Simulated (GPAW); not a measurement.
# Dielectric function and optical constants of AgI (Iodargyrite)

Wanted: where AgI (Iodargyrite) starts to absorb, how strongly, and its refractive index. The cell comes from an older database entry, whose edges can differ from later determinations, mostly by under a per cent.

Program: GPAW 26.7.0. Level of theory: DFT, PBE, plane-wave PAW (GPAW data sets), scalar-relativistic, RPA, optical limit. Results are calculated unless marked as measured.

The database entry behind the starting cell is an old determination (1935), so it need not match the best structure at ambient conditions.

## 1. Starting point

Symmetry: P6_3mc, No. 186, hexagonal system. Conventional cell: a = 4.590 Å, b = 4.590 Å, c = 7.520 Å, α = 90.00°, β = 90.00°, γ = 120.00°. I has 4 Ag at 2.78 to 2.82 Å nearest. Nearest to Ag lie 4 I at 2.78 to 2.82 Å. Farther neighbours and most contacts between anions are not listed.

Coordinates:

```cif
data_structure
_symmetry_space_group_name_H-M 'P 1'
_symmetry_Int_Tables_number 1
_cell_length_a 4.5900
_cell_length_b 4.5900
_cell_length_c 7.5200
_cell_angle_alpha 90.000
_cell_angle_beta 90.000
_cell_angle_gamma 120.000
_cell_volume 137.21
loop_
_atom_site_label
_atom_site_type_symbol
_atom_site_fract_x
_atom_site_fract_y
_atom_site_fract_z
_atom_site_occupancy
I1 I 0.33333 0.66667 0.50000 1
I2 I 0.66667 0.33333 0.00000 1
Ag3 Ag 0.33333 0.66667 0.13000 1
Ag4 Ag 0.66667 0.33333 0.63000 1
```

## 2. Bands for the response

The response needs many more empty bands than the density does.

This step: DFT, PBE, plane-wave PAW (GPAW data sets), scalar-relativistic, bands at fixed density (GPAW 26.7.0).

The input, nscf.py:

```python
from ase.dft.bandgap import bandgap
from gpaw import GPAW, FermiDirac

calc = GPAW('gs.gpw').fixed_density(kpts={'size': (9, 9, 4), 'gamma': True}, nbands=91, convergence={'bands': 85},
                                    occupations=FermiDirac(0.001), txt='nscf.txt')
print('gap (eV)', bandgap(calc, output=None)[0])
print('direct gap (eV)', bandgap(calc, direct=True, output=None)[0])
print('top band over the Fermi level (eV)', min(calc.get_eigenvalues(kpt=k)[84] for k in range(len(calc.get_ibz_k_points()))) - calc.get_fermi_level())
calc.write('full.gpw', mode='all')
```

Run with:

```
$ OMP_NUM_THREADS=1 python nscf.py
```

Numbers of over 12 decimals in the logs are rounded to 6 here.

Log:

```text
Diagonalizing LCAO Hamiltonian
Converting LCAO to pw mode
convergence criteria:
- Maximum integral of absolute [eigenst]ate change: 4e-08 eV^2 / valence electron
maximum number of iterations: 150

SCF iterations
|iter     |      energy | eigst |  dens |
|iter:   1||             | +3.56 |       |
|iter:   2||             | +2.29 |       |
|iter:   3||             | +1.32 |       |
|iter:   4||             | +0.30 |       |
|iter:   5||             | -0.59 |       |
|iter:   6||             | -1.28 |       |
|iter:   7||             | -1.90 |       |
|iter:   8||             | -2.48 |       |
|iter:   9||             | -3.05 |       |
|iter:  10||             | -3.55 |       |
|iter:  11||             | -4.02 |       |
|iter:  12||             | -4.42 |       |
|iter:  13||             | -4.78 |       |
|iter:  14||             | -5.09 |       |
|iter:  15||             | -5.44 |       |
|iter:  16||             | -5.68 |       |
|iter:  17||             | -5.98 |       |
|iter:  18||             | -6.16 |       |
|iter:  19||             | -6.66 |       |
|iter:  20||             | -7.05 |       |
|iter:  21||             | -7.23 |       |
|iter:  22||             | -7.43c|       |
SCF steps: 22
  __  _  _
 | _ |_)|_||  |
 |__||  | ||/\| - 26.7.0

Versions:
  Python: 3.12.14
  ASE:    3.29.0
  Numpy:  2.5.5
  Scipy:  1.18.1
  Libxc:  7.0.0

Input parameters:
  mode=PW(ecut=500.0),
  convergence={'bands': 85},
  gpts=array([24, 24, 40]),
  kpts=MonkhorstPack(size=(9, 9, 4), gamma=True),
  maxiter=150,
  nbands=91,
  occupations=Occupations(name='fermi-dirac', width=0.001, fixmagmom=False),
  parallel={},
  xc=XC(name='PBE')

--- standard output ---
gap (eV) 1.373721
direct gap (eV) 1.373721
top band over the Fermi level (eV) 29.988741
```

Elapsed: 7.5 min, on 1 thread of Intel Xeon at 2.70GHz, shared host; peak memory 0.44 GiB.

Read-outs, printed or worked out from the files:

| Item | Value |
| --- | --- |
| gap on the k-mesh | 1.374 eV |
| direct gap on the mesh | 1.374 eV |

## 3. Dielectric function, RPA

Local fields let the induced charge screen the field inside the cell, which as a rule lowers ε, most along directions where the density is uneven.

This step: DFT, PBE, plane-wave PAW (GPAW data sets), scalar-relativistic, RPA, optical limit (GPAW 26.7.0).

The input, df.py:

```python
from gpaw.response.df import DielectricFunction

df = DielectricFunction('full.gpw', frequencies={'type': 'nonlinear', 'domega0': 0.03, 'omega2': 8},
                        ecut=50,
                        eta=0.15,
                        nbands=85,
                        txt='df.txt')
for direction in ['x', 'z']:
    df.get_dielectric_function(xc='RPA', direction=direction, filename=f'df_{direction}.csv')
```

Run with:

```
$ OMP_NUM_THREADS=1 python df.py
```

Log:

```text
Using integrator: PointIntegrator
NonLinearFrequencyDescriptor(from 0.000 to 87.150 eV, 528 points)
Nonperiodic BCs:  [False False False]
Using integrator: PointIntegrator
NonLinearFrequencyDescriptor(from 0.000 to 87.150 eV, 528 points)
Nonperiodic BCs:  [False False False]

Calculating chi0 body with:
    Ground state adapter containing:
    Number of spins: 1
    Number of kpoints: 324
    Number of irreducible kpoints: 43
    Number of completely occupied states: 24
    Number of partially occupied states: 24

    Linear response parametrization:
    q_c: [0.0, 0.0, 0.0]
    Number of frequency points: 528
    Planewave cutoff: 50.0
    Number of bands: 85
    Number of planewaves: 111
    Broadening (eta): 0.15

Integrating chi0 body.

Symmetries of q_c:
    Direct symmetries (Uq -> q): 6
    Indirect symmetries (TUq -> q): 6
In total 12 allowed symmetries.

43 groups of equivalent kpoints. 86.728395% reduction.

Integral kind: spectral function

Calculating chi0 optical extensions with:
    Ground state adapter containing:
    Number of spins: 1
    Number of kpoints: 324
    Number of irreducible kpoints: 43
    Number of completely occupied states: 24
    Number of partially occupied states: 24

    Linear response parametrization:
    Number of frequency points: 528
    Planewave cutoff: 50.0
    Number of bands: 85
    Number of planewaves: 111
    Broadening (eta): 0.15
Integrating chi0 head and wings.

Symmetries of q_c:
    Direct symmetries (Uq -> q): 6
    Indirect symmetries (TUq -> q): 6
In total 12 allowed symmetries.

43 groups of equivalent kpoints. 86.728395% reduction.

Integral kind: spectral function wings
```

Elapsed: 81 s, on 1 thread; peak memory 0.57 GiB.

This step gave:

```
electronic dielectric constant ε∞, mean over x, y and z (by symmetry where fewer were run) : 4.922
main peak of Im epsilon, first axis                                                        : 6.095 eV
```

The Im ε has structure finer than the step of the table below, so its rows give means over 0.5 eV, whole bins alone (the curve runs from 0 to 14.0 eV). Peaks (eV: height): E ∥ x 4.70: 4.27, 6.07: 5.41; E ∥ z 1.99: 2.07, 3.85: 4.59, 4.93: 6.24, 6.23: 6.15, 7.21: 4.86.

Values under the direct gap are tails of Lorentzian lines. Im ε against photon energy; means over each step:

```csv
photon energy (eV),E ∥ x,E ∥ z
0.5,0.0466,0.0510
1.0,0.200,0.202
1.5,0.595,0.722
2.0,1.02,1.41
2.5,1.42,1.17
3.0,1.63,1.71
3.5,2.69,2.63
4.0,3.70,4.09
4.5,4.01,4.68
5.0,3.72,4.92
5.5,3.89,3.27
6.0,4.98,5.05
6.5,4.51,4.58
7.0,4.48,4.54
7.5,4.25,4.35
8.0,3.92,3.97
8.5,2.92,2.88
9.0,2.65,2.77
9.5,2.12,2.36
10.0,1.78,1.73
10.5,1.64,1.69
11.0,1.36,1.19
11.5,1.24,1.09
12.0,0.994,0.956
12.5,0.889,0.903
13.0,0.842,0.877
13.5,0.766,0.739
```

Re ε against photon energy:

```csv
photon energy (eV),E ∥ x,E ∥ z
0.0,4.86,5.06
0.5,4.92,5.13
1.0,5.19,5.43
1.5,5.05,5.37
2.0,5.30,5.07
2.5,5.79,5.92
3.0,5.59,5.49
3.5,5.82,6.13
4.0,4.65,4.94
4.5,4.31,4.56
5.0,3.32,1.88
5.5,3.71,3.70
6.0,3.25,3.76
6.5,1.81,1.21
7.0,1.49,1.54
7.5,0.806,0.391
8.0,-0.238,-0.192
8.5,-0.565,-0.510
9.0,-0.152,-0.103
9.5,-0.628,-0.700
10.0,-0.189,-0.392
10.5,-0.259,-0.356
11.0,-0.123,-0.256
11.5,-0.124,-0.126
12.0,-0.0291,0.0154
12.5,0.100,0.0993
13.0,0.228,0.202
13.5,0.237,0.274
```

The reflectivity at normal incidence has structure finer than the step of the table below, so its rows give means over 0.5 eV, whole bins alone (the curve runs from 0 to 14.0 eV). Peaks (eV: height): E ∥ x 3.85: 21.7, 6.12: 25.8, 8.39: 29.6, 9.48: 28.8; E ∥ z 1.88: 18.7, 3.81: 24.1, 4.98: 28.5, 6.28: 29.3, 8.33: 30.8, 9.62: 30.2, 10.74: 29.7.

Reflectivity at normal incidence against photon energy; means over each step:

```csv
photon energy (eV),E ∥ x (%),E ∥ z (%)
0.5,14.4,15.0
1.0,15.3,16.0
1.5,15.6,16.7
2.0,16.3,16.5
2.5,17.1,17.4
3.0,17.5,17.9
3.5,19.9,20.9
4.0,20.7,22.3
4.5,20.8,23.2
5.0,19.1,24.2
5.5,19.8,17.2
6.0,24.0,24.1
6.5,23.3,24.5
7.0,24.1,24.0
7.5,25.3,26.7
8.0,28.5,28.9
8.5,27.7,27.9
9.0,24.9,25.0
9.5,27.3,29.3
10.0,22.3,25.8
10.5,22.6,25.4
11.0,20.7,24.4
11.5,20.0,19.8
12.0,18.0,16.4
12.5,14.5,13.7
13.0,11.9,12.3
13.5,10.9,10.3
```

The refractive index n and extinction k by photon energy:

```csv
photon energy (eV),"n, E ∥ x","k, E ∥ x","n, E ∥ z","k, E ∥ z"
0,2.20,0,2.25,0
1,2.28,0.0356,2.33,0.0364
2,2.31,0.246,2.29,0.439
3,2.38,0.304,2.37,0.345
4,2.30,0.796,2.37,0.818
5,2.03,0.898,2.00,1.46
6,2.17,1.20,2.25,1.14
7,1.77,1.29,1.77,1.26
8,1.37,1.45,1.38,1.45
9,1.14,1.21,1.18,1.22
10,0.898,0.998,0.809,1.02
11,0.780,0.855,0.676,0.844
12,0.688,0.709,0.692,0.681
13,0.739,0.564,0.742,0.590
```

Values under the direct gap are tails of Lorentzian lines. Table of Im ε, E ∥ x by photon energy; read off at these points:

```csv
photon energy (eV),without local fields,with local fields
0.00,0,0
0.50,0.0468,0.0447
1.00,0.165,0.162
1.50,0.577,0.582
2.00,1.13,1.14
2.50,1.46,1.44
3.00,1.50,1.45
3.50,2.80,2.65
4.00,3.85,3.66
4.50,4.44,4.05
4.70,4.72,4.27
5.00,4.11,3.65
5.50,5.02,3.83
6.00,7.90,5.20
6.07,8.08,5.41
6.50,7.07,4.60
7.00,7.39,4.56
7.50,6.09,4.21
8.00,4.20,3.98
8.50,2.84,2.83
9.00,2.89,2.75
9.50,2.07,2.11
10.00,1.91,1.79
10.50,1.69,1.66
11.00,1.41,1.33
11.50,1.24,1.27
12.00,1.00,0.976
12.50,0.948,0.877
13.00,0.907,0.833
13.50,0.816,0.771
```

From ε follow the optical constants at some laser and lamp lines:

```csv
wavelength (nm),n x,k x,R (%) x,1/α x,n z,k z,R (%) z,1/α z
1550,2.25,0.020,14.8,6.0 µm,2.30,0.022,15.5,5.7 µm
1064,2.32,0.069,15.8,1.2 µm,2.37,0.066,16.6,1.3 µm
800,2.26,0.112,15.1,568 nm,2.33,0.146,16.1,436 nm
532,2.34,0.209,16.4,202 nm,2.30,0.154,15.8,274 nm
450,2.29,0.360,16.3,99 nm,2.38,0.412,17.9,87 nm
365,2.46,0.491,19.4,59 nm,2.51,0.479,20.0,61 nm
193,1.85,1.225,23.1,13 nm,1.69,1.355,25.5,11 nm
```

Below the direct gap, k and the depth come from the tails of the Lorentzian lines, not from transitions.

Rows near the edge hang on the gap, which this functional as a rule makes too small, and phonon-assisted absorption is left out.

## 4. Summary of results

| Item | Value |
| --- | --- |
| electronic dielectric constant ε∞, mean over x, y and z (by symmetry where fewer were run) (RPA) | 4.92 |
| main peak of Im epsilon, first axis | 6.09 eV |

At this level (PBE, RPA) AgI has a mean ε∞ = 4.92 and n = 2.25 at 1550 nm (E ∥ x), and Im ε peaks at 6.1 eV (E ∥ x). On the mesh the gap is 1.37 eV and the least direct gap 1.37 eV. Local fields change the static value along x from 5.47 to 4.86 (-11 %). Distinct maxima of Im ε, read by a parabola through the highest points, lie at 3.90 eV (3.9), 4.69 eV (4.3), 6.09 eV (5.4) and 7.08 eV (4.6) for E ∥ x. The static values by axis are 4.86 (x), 5.06 (z). Excitons and phonon-assisted transitions are missing; PBE gaps are as a rule too small, which pulls the onset down and ε∞ up. Spin-orbit coupling is left out although heavy atoms are present. The sum runs over mesh points, so small or evenly spaced maxima can still be ripples of the mesh. In this version of GPAW the matrix elements of the optical limit are incomplete, which can lower ε − 1 by up to a tenth where first-row anions or d states rule, and shift it by more in d metals.

[Machine, clock and banner lines and Python warnings are left out of the logs.]

[Logs are printed without paths, hosts, clocks, repeated set-up lines and the standing remarks that a program may print on its own settings, such as how far it seeks lower states.]

[Hosts, paths, dates, database ids (printed as entryN), source tags and the programs' standing remarks are cut or masked in the printed files.]
